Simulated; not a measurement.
# The vacancy V_K (site 2) in K2MoO4 (C2/m) at charge 0

How does the lattice of K2MoO4 (C2/m) respond to V_K (site 2) at charge 0, and which states lie at the filling edge? The model is a cell of 56 host atoms with 1 K taken out.

Program: an electronic-structure code. Level of theory: plane-wave PAW DFT, PBEsol; relaxation and single points of a defect supercell. Results are calculated unless marked as measured.

## Step 1: The starting structure

The cell holds 55 atoms: 15 K, 8 Mo and 32 O. Its edges and angles: a = 9.638 Å, b = 11.282 Å, c = 13.703 Å, α = 44.1°, β = 91.4°, γ = 81.4°. It derives from K2MoO4 (space group C2/m). Nearest the centre at fractional (0.138, 0.627, 0.362): O52 at 2.67 Å, O32 at 2.76 Å, O28 at 2.76 Å, O51 at 2.84 Å, O24 at 2.87 Å, O36 at 2.87 Å, O46 at 3.19 Å, O45 at 3.19 Å.

Known beforehand: the electronic dielectric constant, (2.71, 2.75, 2.72), and the static one, principal values (5.40, 6.49, 13.84), from a response run on this crystal (DFPT, PBEsol) at that run's own cell.

The cell's shortest repeat is 9.6 Å.

Spin is on, and the cell's moment is fixed at 1 μB.

## Step 2: Relaxing the atoms, PBEsol

Each atom starts 0.05 Å or so off its site in a random direction: a symmetric start keeps its symmetry, and would miss off-centre moves and Jahn–Teller distortions. Forces are taken at one point at (¼, ¼, ¼). The electron count is odd, so at least one spin is unpaired; this run locks the moment at 1 μB.

File q0_M1.relax/input.yaml:

```yaml
crystal:
  lattice:
    - [-3.24276049, 6.0559037, 6.76040207]
    - [9.04886798, 0.0, 6.73828767]
    - [12.29162847, 6.0559037, -0.0221144]
  atoms:
    - { symbol: K, position: [0.13761593, 0.62723073, 0.36238407] }
    - { symbol: K, position: [0.13761593, 0.62723073, 0.86238407] }
    - { symbol: K, position: [0.63761593, 0.12723073, 0.36238407] }
    - { symbol: K, position: [0.63761593, 0.12723073, 0.86238407] }
    - { symbol: K, position: [0.36238407, 0.87276927, 0.13761593] }
    - { symbol: K, position: [0.36238407, 0.87276927, 0.63761593] }
    - { symbol: K, position: [0.86238407, 0.37276927, 0.13761593] }
    - { symbol: K, position: [0.86238407, 0.37276927, 0.63761593] }
    - { symbol: K, position: [0.20372179, 0.04731594, 0.29627821] }
    - { symbol: K, position: [0.20372179, 0.04731594, 0.79627821] }
    - { symbol: K, position: [0.70372179, 0.54731594, 0.29627821] }
    - { symbol: K, position: [0.70372179, 0.54731594, 0.79627821] }
    - { symbol: K, position: [0.29627821, 0.45268406, 0.20372179] }
    - { symbol: K, position: [0.29627821, 0.45268406, 0.70372179] }
    - { symbol: K, position: [0.79627821, 0.95268406, 0.20372179] }
    - { symbol: K, position: [0.79627821, 0.95268406, 0.70372179] }
    - { symbol: Mo, position: [0.47504714, 0.29941831, 0.02495286] }
    - { symbol: Mo, position: [0.47504714, 0.29941831, 0.52495286] }
    - { symbol: Mo, position: [0.97504714, 0.79941831, 0.02495286] }
    - { symbol: Mo, position: [0.97504714, 0.79941831, 0.52495286] }
    - { symbol: Mo, position: [0.02495286, 0.20058169, 0.47504714] }
    - { symbol: Mo, position: [0.02495286, 0.20058169, 0.97504714] }
    - { symbol: Mo, position: [0.52495286, 0.70058169, 0.47504714] }
    - { symbol: Mo, position: [0.52495286, 0.70058169, 0.97504714] }
    - { symbol: O, position: [0.41436176, 0.51096924, 0.34694589] }
    - { symbol: O, position: [0.41436176, 0.51096924, 0.84694589] }
    - { symbol: O, position: [0.91436176, 0.01096924, 0.34694589] }
    - { symbol: O, position: [0.91436176, 0.01096924, 0.84694589] }
    - { symbol: O, position: [0.34694589, 0.72772311, 0.41436176] }
    - { symbol: O, position: [0.34694589, 0.72772311, 0.91436176] }
    - { symbol: O, position: [0.84694589, 0.22772311, 0.41436176] }
    - { symbol: O, position: [0.84694589, 0.22772311, 0.91436176] }
    - { symbol: O, position: [0.08563824, 0.98903076, 0.15305411] }
    - { symbol: O, position: [0.08563824, 0.98903076, 0.65305411] }
    - { symbol: O, position: [0.58563824, 0.48903076, 0.15305411] }
    - { symbol: O, position: [0.58563824, 0.48903076, 0.65305411] }
    - { symbol: O, position: [0.15305411, 0.77227689, 0.08563824] }
    - { symbol: O, position: [0.15305411, 0.77227689, 0.58563824] }
    - { symbol: O, position: [0.65305411, 0.27227689, 0.08563824] }
    - { symbol: O, position: [0.65305411, 0.27227689, 0.58563824] }
    - { symbol: O, position: [0.13656592, 0.22467252, 0.36343408] }
    - { symbol: O, position: [0.13656592, 0.22467252, 0.86343408] }
    - { symbol: O, position: [0.63656592, 0.72467252, 0.36343408] }
    - { symbol: O, position: [0.63656592, 0.72467252, 0.86343408] }
    - { symbol: O, position: [0.36343408, 0.27532748, 0.13656592] }
    - { symbol: O, position: [0.36343408, 0.27532748, 0.63656592] }
    - { symbol: O, position: [0.86343408, 0.77532748, 0.13656592] }
    - { symbol: O, position: [0.86343408, 0.77532748, 0.63656592] }
    - { symbol: O, position: [0.47534799, 0.14239928, 0.02465201] }
    - { symbol: O, position: [0.47534799, 0.14239928, 0.52465201] }
    - { symbol: O, position: [0.97534799, 0.64239928, 0.02465201] }
    - { symbol: O, position: [0.97534799, 0.64239928, 0.52465201] }
    - { symbol: O, position: [0.02465201, 0.35760072, 0.47534799] }
    - { symbol: O, position: [0.02465201, 0.35760072, 0.97534799] }
    - { symbol: O, position: [0.52465201, 0.85760072, 0.47534799] }
    - { symbol: O, position: [0.52465201, 0.85760072, 0.97534799] }
  supercell: [1, 1, 1]
  defects: [{ vacancy: 0 }]
basis:
  ecutwfc: 420
  xc_grid: 2
hamiltonian:
  xc: pbesol
kpoints:
  mp_grid: { grid: [1, 1, 1], shift: [0.25, 0.25, 0.25] }
magnetization:
  spin_polarized: true
  initial_magnetization: 1
  spin_locking: { lock_magnetization: hard }
scf:
  occupations: { method: fixed }
  max_iter: 60
output:
  forces: true
  charged_corrections:
    epsilon: [2.71, 2.75, 2.72]
    static_epsilon: [[6.43, 0.0, -0.24], [0.0, 13.84, 0.0], [-0.24, 0.0, 5.46]]
relax:
  f_tol: 0.02
  max_steps: 80
  random_displacement: { amplitude: 0.05, seed: 1434 }
checkpoint:
  write: "../q0_M1.relax.run"
  compress: false
  write_wavefunctions: true
  write_every: 100000
```

On the command line:

```bash
$ dft run input.yaml --threads 4 --pin off --max-ram 7536MiB --backend cpu --events-out ev --progress --plain --runs-dir out
```

Numbers of over 12 decimals in the logs are rounded to 6 here.

The log of the run:

```text
[... repeated set-up lines and file paths are left out, and long positions are rounded to six places ...]
Engine: dft, aarch64-unknown-linux-gnu
Pseudopotentials: kind: paw
Pseudopotential: K, paw, valence charge 9, recommended cutoff 420 eV (normal), K.paw
Pseudopotential: Mo, paw, valence charge 14, recommended cutoff 420 eV (normal), Mo.paw
Pseudopotential: O, paw, valence charge 6, recommended cutoff 420 eV (normal), O.paw
Functional definition: PBEsol
  exchange = pbesol_x
  correlation = pbesol_c
Crystal: 55 atoms, lattice volume = 1005.578 Å³
Basis set: ecut = 420 eV, 19613 PW (Γ), exchange–correlation on 144×160×192 points (8 copies of the dense FFT grid, shifted against one another)
Bands: 275, of which v1, the nominal top of the filled ones, is band 220 counted from 1 (219 counted from 0)
Symmetry: 1 space group operations
k-points: 1
Non-local potential: K, projectors of the file, l = 0: 3, l = 1: 2, l = 2: 2
Non-local potential: Mo, projectors of the file, l = 0: 3, l = 1: 2, l = 2: 2, l = 3: 1
Non-local potential: O, projectors of the file, l = 0: 2, l = 1: 2, l = 2: 1
PAW form: soft (Blöchl's): semilocal exchange-correlation on the pseudo side does not see the compensation charge
PAW frozen core: K, regenerated for the run's functional, and the local potential with it (the file was generated under x = pbe(κ = 0.804, μ = 0.219515), c = pbe(β = 0.066725))
PAW frozen core: Mo, regenerated for the run's functional, and the local potential with it (the file was generated under x = pbe(κ = 0.804, μ = 0.219515), c = pbe(β = 0.066725))
PAW frozen core: O, regenerated for the run's functional, and the local potential with it (the file was generated under x = pbe(κ = 0.804, μ = 0.219515), c = pbe(β = 0.066725))
PAW one-centre angular grid: K, 110 points (default); XC on 64 Gauss nodes
PAW one-centre angular grid: Mo, 590 points (default); XC on 64 Gauss nodes
PAW one-centre angular grid: O, 110 points (default); XC on 64 Gauss nodes
Initial density: superposition of atomic densities (chi_scale 0.1, normalization cell, long waves kept (reshape's long-wave potential 0.37 eV rms))
Starting moments: Σ|m| = 1 μB on 55 of 55 sites
Initial wavefunctions: pseudopotential atomic-orbital guess
Functional: x = pbesol(κ = 0.804, μ = 0.123457), c = pbesol(β = 0.046)
SCF iter   1: F=—  HF=-79937.570998 eV  |F-HF|=—  |Δ(HF+E_count)|=         —  Δρ=4.25e-2 (↑4.09e-2 ↓4.25e-2)  dr2=1.46e2  dr2_m=3.07e-1  M=1.000 μB ∫|m|=1.079 μB  β_m=0.30  ethr=3.10e-3  ⟨swp⟩=6.0  Hψ=1638  notcnv=0  defer=102
preconditioner: auto → Resta (q_TF=auto, 2.376 Å⁻¹)  ε∞=3.4  [insulator: Δε(μ)=0.120 eV  Ē_g=14.007 eV  n_scr=232 (ndim 8)  ℏωp=21.7 eV  f_vac=0.022  ε∞_Penn≈3.4]
spin=Collinear: Resta preconditioning applied to the charge; magnetization (m = ρ↑ − ρ↓) channel mixes plain (no charge-response kernel on spin).
SCF iter   2: F=—  HF=-79908.965962 eV  |F-HF|=—  |Δ(HF+E_count)|=    2.86e1  Δρ=2.63e-2 (↑2.20e-2 ↓2.63e-2)  dr2=3.65e1  dr2_m=3.70e-1  M=1.000 μB ∫|m|=1.127 μB  β_m=0.39  ethr=3.10e-3  ⟨swp⟩=3.5  Hψ=1042  notcnv=0  defer=101
SCF iter   3: F=—  HF=-79901.724508 eV  |F-HF|=—  |Δ(HF+E_count)|=    7.24e0  Δρ=2.18e-2 (↑1.34e-2 ↓2.18e-2)  dr2=1.53e1  dr2_m=3.61e-1  M=1.000 μB ∫|m|=1.192 μB  β_m=0.38  ethr=3.10e-3  ⟨swp⟩=4.5  Hψ=1164  notcnv=0  defer=106
SCF iter   4: F=—  HF=-79899.305109 eV  |F-HF|=—  |Δ(HF+E_count)|=    2.42e0  Δρ=1.65e-2 (↑7.26e-3 ↓1.65e-2)  dr2=6.50e0  dr2_m=4.44e-1  M=1.000 μB ∫|m|=1.236 μB  β_m=0.43  ethr=3.10e-3  ⟨swp⟩=3.0  Hψ=936  notcnv=0  defer=99
SCF iter   5: F=—  HF=-79899.153980 eV  |F-HF|=—  |Δ(HF+E_count)|=   1.51e-1  Δρ=1.53e-2 (↑7.21e-3 ↓1.53e-2)  dr2=6.05e0  dr2_m=3.52e-1  M=1.000 μB ∫|m|=1.240 μB  β_m=0.38  ethr=1.48e-3  ⟨swp⟩=3.5  Hψ=962  notcnv=0  defer=100
SCF iter   6: F=—  HF=-79898.837183 eV  |F-HF|=—  |Δ(HF+E_count)|=   3.17e-1  Δρ=1.73e-2 (↑3.75e-3 ↓1.73e-2)  dr2=5.70e0  dr2_m=5.43e-1  M=1.000 μB ∫|m|=1.273 μB  β_m=0.36  ethr=1.38e-3  ⟨swp⟩=2.5  Hψ=588  notcnv=0  defer=102
SCF iter   7: F=—  HF=-79898.533258 eV  |F-HF|=—  |Δ(HF+E_count)|=   3.04e-1  Δρ=8.28e-3 (↑2.69e-3 ↓8.28e-3)  dr2=1.45e0  dr2_m=1.28e-1  M=1.000 μB ∫|m|=1.258 μB  β_m=0.35  ethr=1.30e-3  ⟨swp⟩=3.0  Hψ=585  notcnv=0  defer=104
SCF iter   8: F=—  HF=-79898.487911 eV  |F-HF|=—  |Δ(HF+E_count)|=   4.53e-2  Δρ=9.35e-3 (↑2.25e-3 ↓9.35e-3)  dr2=1.58e0  dr2_m=1.82e-1  M=1.000 μB ∫|m|=1.268 μB  β_m=0.38  ethr=3.29e-4  ⟨swp⟩=2.0  Hψ=530  notcnv=0  defer=105
SCF iter   9: F=—  HF=-79898.462067 eV  |F-HF|=—  |Δ(HF+E_count)|=   2.58e-2  Δρ=8.44e-3 (↑1.61e-3 ↓8.44e-3)  dr2=1.32e0  dr2_m=1.51e-1  M=1.000 μB ∫|m|=1.261 μB  β_m=0.36  ethr=3.29e-4  ⟨swp⟩=2.5  Hψ=456  notcnv=0  defer=106
SCF iter  10: F=—  HF=-79898.440040 eV  |F-HF|=—  |Δ(HF+E_count)|=   2.20e-2  Δρ=8.32e-3 (↑8.35e-4 ↓8.32e-3)  dr2=1.18e0  dr2_m=1.55e-1  M=1.000 μB ∫|m|=1.276 μB  β_m=0.30  ethr=3.00e-4  ⟨swp⟩=1.5  Hψ=589  notcnv=0  defer=107
SCF iter  11: F=—  HF=-79898.471617 eV  |F-HF|=—  |Δ(HF+E_count)|=   3.16e-2  Δρ=1.00e-2 (↑9.21e-4 ↓1.00e-2)  dr2=1.74e0  dr2_m=2.21e-1  M=1.000 μB ∫|m|=1.289 μB  β_m=0.27  ethr=2.70e-4  ⟨swp⟩=1.0  Hψ=448  notcnv=0  defer=104
SCF iter  12: F=—  HF=-79898.440207 eV  |F-HF|=—  |Δ(HF+E_count)|=   3.14e-2  Δρ=4.25e-3 (↑6.49e-4 ↓4.25e-3)  dr2=3.19e-1  dr2_m=4.08e-2  M=1.000 μB ∫|m|=1.245 μB  β_m=0.26  ethr=2.70e-4  ⟨swp⟩=1.0  Hψ=448  notcnv=0  defer=103
SCF iter  13: F=—  HF=-79898.435835 eV  |F-HF|=—  |Δ(HF+E_count)|=   4.37e-3  Δρ=3.29e-3 (↑4.93e-4 ↓3.29e-3)  dr2=1.95e-1  dr2_m=2.45e-2  M=1.000 μB ∫|m|=1.242 μB  β_m=0.35  ethr=7.26e-5  ⟨swp⟩=1.5  Hψ=449  notcnv=0  defer=106
SCF iter  14: F=—  HF=-79898.445075 eV  |F-HF|=—  |Δ(HF+E_count)|=   9.24e-3  Δρ=7.00e-3 (↑3.15e-4 ↓7.00e-3)  dr2=8.41e-1  dr2_m=1.11e-1  M=1.000 μB ∫|m|=1.273 μB  β_m=0.31  ethr=4.45e-5  ⟨swp⟩=2.0  Hψ=451  notcnv=0  defer=106  recentre
SCF iter  15: F=—  HF=-79898.438858 eV  |F-HF|=—  |Δ(HF+E_count)|=   6.22e-3  Δρ=2.47e-3 (↑2.42e-4 ↓2.47e-3)  dr2=1.04e-1  dr2_m=1.36e-2  M=1.000 μB ∫|m|=1.242 μB  β_m=0.29  ethr=4.45e-5  ⟨swp⟩=1.0  Hψ=448  notcnv=0  defer=104
SCF iter  16: F=—  HF=-79898.439297 eV  |F-HF|=—  |Δ(HF+E_count)|=   4.39e-4  Δρ=2.91e-3 (↑2.19e-4 ↓2.91e-3)  dr2=1.50e-1  dr2_m=1.93e-2  M=1.000 μB ∫|m|=1.247 μB  β_m=0.23  ethr=2.37e-5  ⟨swp⟩=1.5  Hψ=518  notcnv=0  defer=105
SCF iter  17: F=—  HF=-79898.442606 eV  |F-HF|=—  |Δ(HF+E_count)|=   3.31e-3  Δρ=3.69e-3 (↑2.71e-4 ↓3.69e-3)  dr2=2.44e-1  dr2_m=3.02e-2  M=1.000 μB ∫|m|=1.258 μB  β_m=0.16  ethr=2.37e-5  ⟨swp⟩=1.0  Hψ=448  notcnv=0  defer=103
[...]
[... the SCF cycles and remarks between the steps are left out from here to the last step ...]
relax step   2: F+E_penalty+E_count = -79899.81691618 eV  Δ(F+E_penalty+E_count) = -1.378e0 eV  max|allowed force component| = 8.599e-1 eV/Å  Δτ_max = 0.1949 Å  (20 SCF iters, dr2 threshold 1.00e-4 eV, accepted)
relax step   3: F+E_penalty+E_count = -79900.01699120 eV  Δ(F+E_penalty+E_count) = -2.001e-1 eV  max|allowed force component| = 4.681e-1 eV/Å  Δτ_max = 0.2000 Å  (18 SCF iters, dr2 threshold 4.62e-5 eV, accepted)
relax step   4: F+E_penalty+E_count = -79900.07173771 eV  Δ(F+E_penalty+E_count) = -5.475e-2 eV  max|allowed force component| = 8.675e-2 eV/Å  Δτ_max = 0.1089 Å  (18 SCF iters, dr2 threshold 1.37e-5 eV, accepted)
relax step   5: F+E_penalty+E_count = -79900.07934045 eV  Δ(F+E_penalty+E_count) = -7.603e-3 eV  max|allowed force component| = 1.027e-1 eV/Å  Δτ_max = 0.1072 Å  (22 SCF iters, dr2 threshold 4.70e-7 eV, accepted)
relax step   6: F+E_penalty+E_count = -79900.08158868 eV  Δ(F+E_penalty+E_count) = -2.248e-3 eV  max|allowed force component| = 4.292e-2 eV/Å  Δτ_max = 0.0491 Å  (20 SCF iters, dr2 threshold 6.59e-7 eV, accepted)
relax step   7: F+E_penalty+E_count = -79900.08211892 eV  Δ(F+E_penalty+E_count) = -5.302e-4 eV  max|allowed force component| = 3.350e-2 eV/Å  Δτ_max = 0.0588 Å  (18 SCF iters, accepted)
relax step   8: F+E_penalty+E_count = -79900.08258060 eV  Δ(F+E_penalty+E_count) = -4.617e-4 eV  max|allowed force component| = 3.263e-2 eV/Å  Δτ_max = 0.0316 Å  (17 SCF iters, accepted)
relax step   9: F+E_penalty+E_count = -79900.08286834 eV  Δ(F+E_penalty+E_count) = -2.877e-4 eV  max|allowed force component| = 4.756e-3 eV/Å  Δτ_max = 0.0119 Å  (14 SCF iters, dr2 threshold 6.48e-7 eV, accepted)
iter 1 solved again at ethr=5.10e-12 eV; its pass at ethr=3.10e-3 eV (dr2=2.24e-8 eV) is discarded
SCF iter   1: F=—  HF=-79900.082868 eV  |F-HF|=—  |Δ(HF+E_count)|=         —  Δρ=1.04e-6 (↑4.62e-7 ↓1.04e-6)  dr2=2.19e-8  dr2_m=1.96e-9  M=1.000 μB ∫|m|=1.250 μB  β_m=0.30  ethr=5.10e-12  ⟨swp⟩=1.0  Hψ=1342  notcnv=0  defer=85
iter 2 did not close the SCF: its close was put off for a magnetic moment that had not settled (scf_convergence_deferred on its scf_iter line)
SCF iter   2: F=-79900.082868 eV  HF=-79900.082868 eV  |F-HF|=7.19e-8  |Δ(HF+E_count)|=   6.14e-9  Δρ=2.17e-6 (↑3.91e-7 ↓2.17e-6)  dr2=9.31e-8  dr2_m=9.25e-9  M=1.000 μB ∫|m|=1.250 μB  β_m=0.22  ethr=4.99e-12  ⟨swp⟩=2.0  Hψ=899  notcnv=0  recentre
iter 3 did not close the SCF: its close was put off for a magnetic moment that had not settled (scf_convergence_deferred on its scf_iter line)
SCF iter   3: F=-79900.082868 eV  HF=-79900.082868 eV  |F-HF|=1.25e-8  |Δ(HF+E_count)|=   1.92e-9  Δρ=1.16e-6 (↑3.34e-7 ↓1.16e-6)  dr2=2.69e-8  dr2_m=2.83e-9  M=1.000 μB ∫|m|=1.250 μB  β_m=0.19  ethr=4.99e-12  ⟨swp⟩=1.0  Hψ=1023  notcnv=0
iter 4 did not close the SCF: its close was put off for a magnetic moment that had not settled (scf_convergence_deferred on its scf_iter line)
SCF iter   4: F=-79900.082868 eV  HF=-79900.082868 eV  |F-HF|=2.34e-9  |Δ(HF+E_count)|=   1.69e-9  Δρ=5.59e-7 (↑2.76e-7 ↓5.59e-7)  dr2=7.36e-9  dr2_m=5.32e-10  M=1.000 μB ∫|m|=1.250 μB  β_m=0.19  ethr=4.99e-12  ⟨swp⟩=1.0  Hψ=1023  notcnv=0
SCF iter   5: F=-79900.082868 eV  HF=-79900.082868 eV  |F-HF|=1.43e-9  |Δ(HF+E_count)|=   5.21e-9  Δρ=1.35e-7 (↑9.66e-8 ↓1.35e-7)  dr2=9.13e-10  dr2_m=2.10e-11  M=1.000 μB ∫|m|=1.250 μB  ethr=1.68e-12  ⟨swp⟩=1.0  Hψ=1165  notcnv=0
SCF 10 converged in 5 iterations: F = -79900.082868 eV  dr2 = 9.13e-10
relax step  10: F+E_penalty+E_count = -79900.08286836 eV  Δ(F+E_penalty+E_count) = -1.452e-8 eV  max|allowed force component| = 4.773e-3 eV/Å  Δτ_max = 0.0000 Å  (5 SCF iters, accepted)
NSCF: frozen V_eff on 1 k-points
the band table was solved once a step of the walk had ended and its energy, with any forces and stress, was formed, with the checks that follow a solve (2302 applications of the Hamiltonian). They found nothing against the state; [...]
SCF converged after 5 iterations
Magnetization: 1.0000 μB (220.0000 up, 219.0000 down)
Absolute magnetization: 1.2500 μB (∫|ρ↑−ρ↓|, with the PAW one-centre terms)
Spin contamination: 0.0013 ħ² per cell (⟨S²⟩ above its minimum at these occupations)
Per-site moments (μB) at R_I (Å): [(-0.000239086, 1.086312), (-4.1107590075093095e-5, 1.086614), (-0.000303501, 1.102182), [... 52 left out ...]
Free energy (F): -79900.082868 eV
Harris-Foulkes:  -79900.082868 eV  (|F-HF|=1.43e-9)
Internal energy: -79900.082868 eV  (E = F + TS)
E sigma→0 (E₀):  -79900.082868 eV
Fermi energy:    3.085029 (↑ 3.013485, ↓ 3.085029) eV
--- Per-component energies (eV) ---
  E_band       = -4297.996867
  E_kinetic    = 12886.620304
  E_local      = -37086.170897  (includes V_loc(G=0)·N_el)
  E_nonlocal   = 2891.465737
  E_hartree    = 13492.442570
  E_xc         = -5775.535477
  E_vxc        = -7249.030673  (∫ρ·V_xc dr)
  E_paw        = -41436.846421  (= ΣΔE_a)
  E_vpaw       = -2725.844873  (= ΣTr[D̂ρ^β])
  E_aug_tail   = 0.078388  (compensation charges beyond the density's cutoff)
  E_ewald      = -24876.558957
  E_core_change = 4.421885  (= ΣΔE_core)
  E_smearing   = -0.000000  (= −TS)
  E_closure    = 0.000000  (closes the sum)
  Σ components = -79900.082868   (vs F -79900.082868, Δ=0.00e0)
--- Forces (eV/Å), atoms counted from 1 ---
  atom   1  K     -0.00081452    -0.00006542    -0.00002117
  atom   2  K      0.00041772    -0.00044793    -0.00015152
  [... 1 atom left out ...]
  atom   4  K     -0.00044118    -0.00011547     0.00062389
  [... 13 atoms left out ...]
  atom  18  Mo    -0.00255780    -0.00079386     0.00005931
  [... 5 atoms left out ...]
  atom  24  O     -0.00080177    -0.00001156     0.00048477
  [... 3 atoms left out ...]
  atom  28  O      0.00024557    -0.00049558    -0.00071007
  [... 3 atoms left out ...]
  atom  32  O     -0.00020576     0.00067245     0.00031483
  [... 3 atoms left out ...]
  atom  36  O      0.00030533     0.00141147     0.00055405
  [... 8 atoms left out ...]
  atom  45  O     -0.00141090     0.00017716     0.00034544
  atom  46  O      0.00030670    -0.00011326     0.00044591
  [... 4 atoms left out ...]
  atom  51  O     -0.00123854    -0.00089682    -0.00091463
  atom  52  O      0.00114600     0.00142055     0.00094780
  [... 3 atoms left out ...]
  max |Σ_I F_I| component: 1.44e-5 eV/Å
--- Band table (eV) ---
  k-point 0 ↑: bands = ["-56.9899", "-56.9690", "-56.9585", "-56.9447", [... 267 left out ...] "11.5789", "11.6892", "11.7330", "11.8401"]
  k-point 0 ↓: bands = ["-56.9947", "-56.9784", "-56.9696", "-56.9538", [... 267 left out ...] "11.5853", "11.6967", "11.7387", "11.8479"]
--- Relaxed structure (10 steps of the walk, 10 accepted, 0 SCFs on fresh bases) ---
  F+E_penalty+E_count = -79900.08286836 eV   max|allowed force component| = 4.773e-3 eV/Å
  atoms:
    - { symbol: K, position: [0.138952, 0.624867, 0.865168] }
    - { symbol: K, position: [0.636156, 0.129810, 0.360113] }
    [... 1 atom left out ...]
    - { symbol: K, position: [0.340072, 0.851781, 0.160275] }
    [... 13 atoms left out ...]
    - { symbol: Mo, position: [0.971045, 0.805032, 0.016996] }
    [... 5 atoms left out ...]
    - { symbol: O, position: [0.424423, 0.505485, 0.350492] }
    [... 3 atoms left out ...]
    - { symbol: O, position: [0.361111, 0.744757, 0.411393] }
    [... 3 atoms left out ...]
    - { symbol: O, position: [0.088577, 1.013905, 0.140937] }
    [... 3 atoms left out ...]
    - { symbol: O, position: [0.148221, 0.780622, 0.075720] }
    [... 8 atoms left out ...]
    - { symbol: O, position: [0.378996, 0.259823, 0.648015] }
    - { symbol: O, position: [0.849980, 0.790896, 0.118477] }
    [... 4 atoms left out ...]
    - { symbol: O, position: [0.962725, 0.641426, 0.540245] }
    - { symbol: O, position: [0.027366, 0.347228, 0.481330] }
    [... 3 atoms left out ...]
```

Elapsed: 8.1 min, on 4 threads of Arm Neoverse V1, shared host; peak memory 3.2 GiB.

Relaxation path:

```csv
step,energy less that of the first step (eV),largest force component (eV/Å)
1,0.0000,3.8122
2,-1.3775,0.8599
3,-1.5776,0.4681
4,-1.6323,0.0868
5,-1.6399,0.1027
6,-1.6422,0.0429
7,-1.6427,0.0335
8,-1.6432,0.0326
9,-1.6435,0.0048
10,-1.6435,0.0048
```

The atoms that moved most (Å, from the sites as typed, ahead of the random displacement, the mean shift of all atoms taken out):

```csv
atom,dx,dy,dz,length
K14,-0.155,0.317,0.031,0.355
K13,-0.166,-0.307,0.038,0.351
K4,0.168,-0.002,-0.289,0.334
O54,0.003,0.296,0.072,0.305
O53,0.020,-0.266,0.052,0.272
O51,0.230,0.014,-0.089,0.247
O28,0.078,0.064,0.214,0.237
O32,0.073,-0.060,0.191,0.213
```

The largest force component ends at 0.0048 eV/Å, within the tolerance of 0.02 eV/Å. The energy fell by 1.64 eV, counted from the randomly displaced start.

Neighbours of the ideal centre at the end:

```csv
atom,distance (Å)
O52,2.730
O36,2.956
O32,2.959
O24,2.961
O28,2.984
O51,3.081
K4,3.092
K14,3.331
K13,3.340
O45,3.356
O46,3.377
```

[end of part 1 of 2]

[Logs are printed without paths, hosts, clocks, repeated set-up lines and the standing remarks that a program may print on its own settings, such as how far it seeks lower states.]

[Hosts, paths, dates, database ids (printed as entryN), source tags and the programs' standing remarks are cut or masked in the printed files.]

[A defect's name tells the site on which it was built; relaxed atoms can leave that site.]

[For some hosts the program warned that the k-mesh of the response run may be too coarse for force constants and the static dielectric constant; such warnings are not shown here.]
